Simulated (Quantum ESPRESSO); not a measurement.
## Ta: vibrational entropy S against temperature, fitted and tested on a withheld row

System: Ta, 1 Ta in the cell, space group Im-3m. Cell as run: a = 2.875, b = 2.875, c = 2.875 Å, angles 109.5, 109.5, 109.5°, 1 atoms. From the study “Ta (Im-3m): electron-phonon coupling”.

Method: DFT PBE, scalar-relativistic, plane waves, PseudoDojo norm-conserving pseudopotentials (Quantum ESPRESSO 7.5). Settings shared by all rows: cutoff 58 Ry, 16×16×16 k-mesh, Marzari-Vanderbilt occupations, smearing width 0.02 Ry, 4×4×4 q-mesh, acoustic sum rule “crystal”, DOS mesh 19×19×19. These are harmonic frequencies at zero temperature: anharmonic shifts and linewidths and thermal expansion are left out. Spin-orbit coupling is left out, which can matter for the heavy elements here.

Harmonic thermodynamic functions per atom, summed over the density of states scaled to three modes an atom; melting is ignored.

The table, with one value held back:

```csv
temperature (K),vibrational entropy S (J/mol-atom/K)
0,0.00
50,6.21
100,17.73
200,33.18
300,42.93
400,49.98
500,55.48
600,60.00
700,63.82
800,67.14
900,70.07
1000,?
```

**Question.** Fit the rows given and predict the vibrational entropy S at temperature = 1000 K.

**Law.** At high temperature the harmonic entropy is S = 3R [ln(T/θ₀) + 1] + b/T², with kθ₀ the geometric mean of ħω, so S − 3R ln T is a straight line in 1/T² (3R = 24.943 J/(mol K), T in K). Only rows from 300 K up are used. In symbols, S − 3R ln T = c0 + c1 (10⁴/T²), with vibrational entropy S in J/mol-atom/K.

**Fit.** Least squares on 7 rows: the means are 0.0413953 for 10⁴/T² and -99.5274 for S − 3R ln T; the sums about the means are Sxx = 0.00744136 and Sxy = 0.0199554. So c1 = Sxy/Sxx = 2.6817 and c0 = -99.5274 − c1 × 0.0413953 = -99.6384.

```csv
temperature (K),10⁴/T²,S − 3R ln T,computed,fit,computed − fit
300,0.11111,-99.3417,42.93,42.931,-0.001
400,0.0625,-99.4675,49.98,49.977,0.003
500,0.04,-99.5335,55.48,55.482,-0.002
600,0.027778,-99.5612,60.00,59.997,0.003
700,0.020408,-99.5862,63.82,63.823,-0.003
800,0.015625,-99.5969,67.14,67.140,0.000
900,0.012346,-99.6049,70.07,70.070,0.000
```

The intercept is 3R (1 − ln θ₀), so θ₀ = exp(1 − c0/3R) = 148 K, or 103 cm⁻¹.

**Prediction.** At temperature = 1000 K, 10⁴/T² = 0.01, the fit gives S − 3R ln T = -99.6116, so the law predicts 72.691 J/mol-atom/K. The computed value is 72.69 J/mol-atom/K, within one unit of its last digit of the prediction. The row lies beyond the fitted rows, so this is an extrapolation.

Measured cost of this study's runs, whether or not they are used above (PBE, Ta, 1 atom, k-mesh 16×16×16, cutoff 58 Ry, q-mesh 4×4×4), on shared hosts:

| program | run | hardware | wall time |
| --- | --- | --- | --- |
| Quantum ESPRESSO's ph.x | phonons by linear response | 8 MPI ranks of Arm Neoverse V2 | 26 min |
| Quantum ESPRESSO's matdyn.x | phonon density of states, Eliashberg function | 1 thread of Arm Neoverse V2 | 21 s |

Each time is that of one step. Some steps read the files of earlier runs, which need not all be listed here.

[Host names and launcher messages were left out of these logs when they were recorded.]

[Logs are printed without paths, hosts, clocks, repeated set-up lines and the standing remarks that a program may print on its own settings, such as how far it seeks lower states.]

[Hosts, paths, dates, database ids (printed as entryN), source tags and the programs' standing remarks are cut or masked in the printed files.]
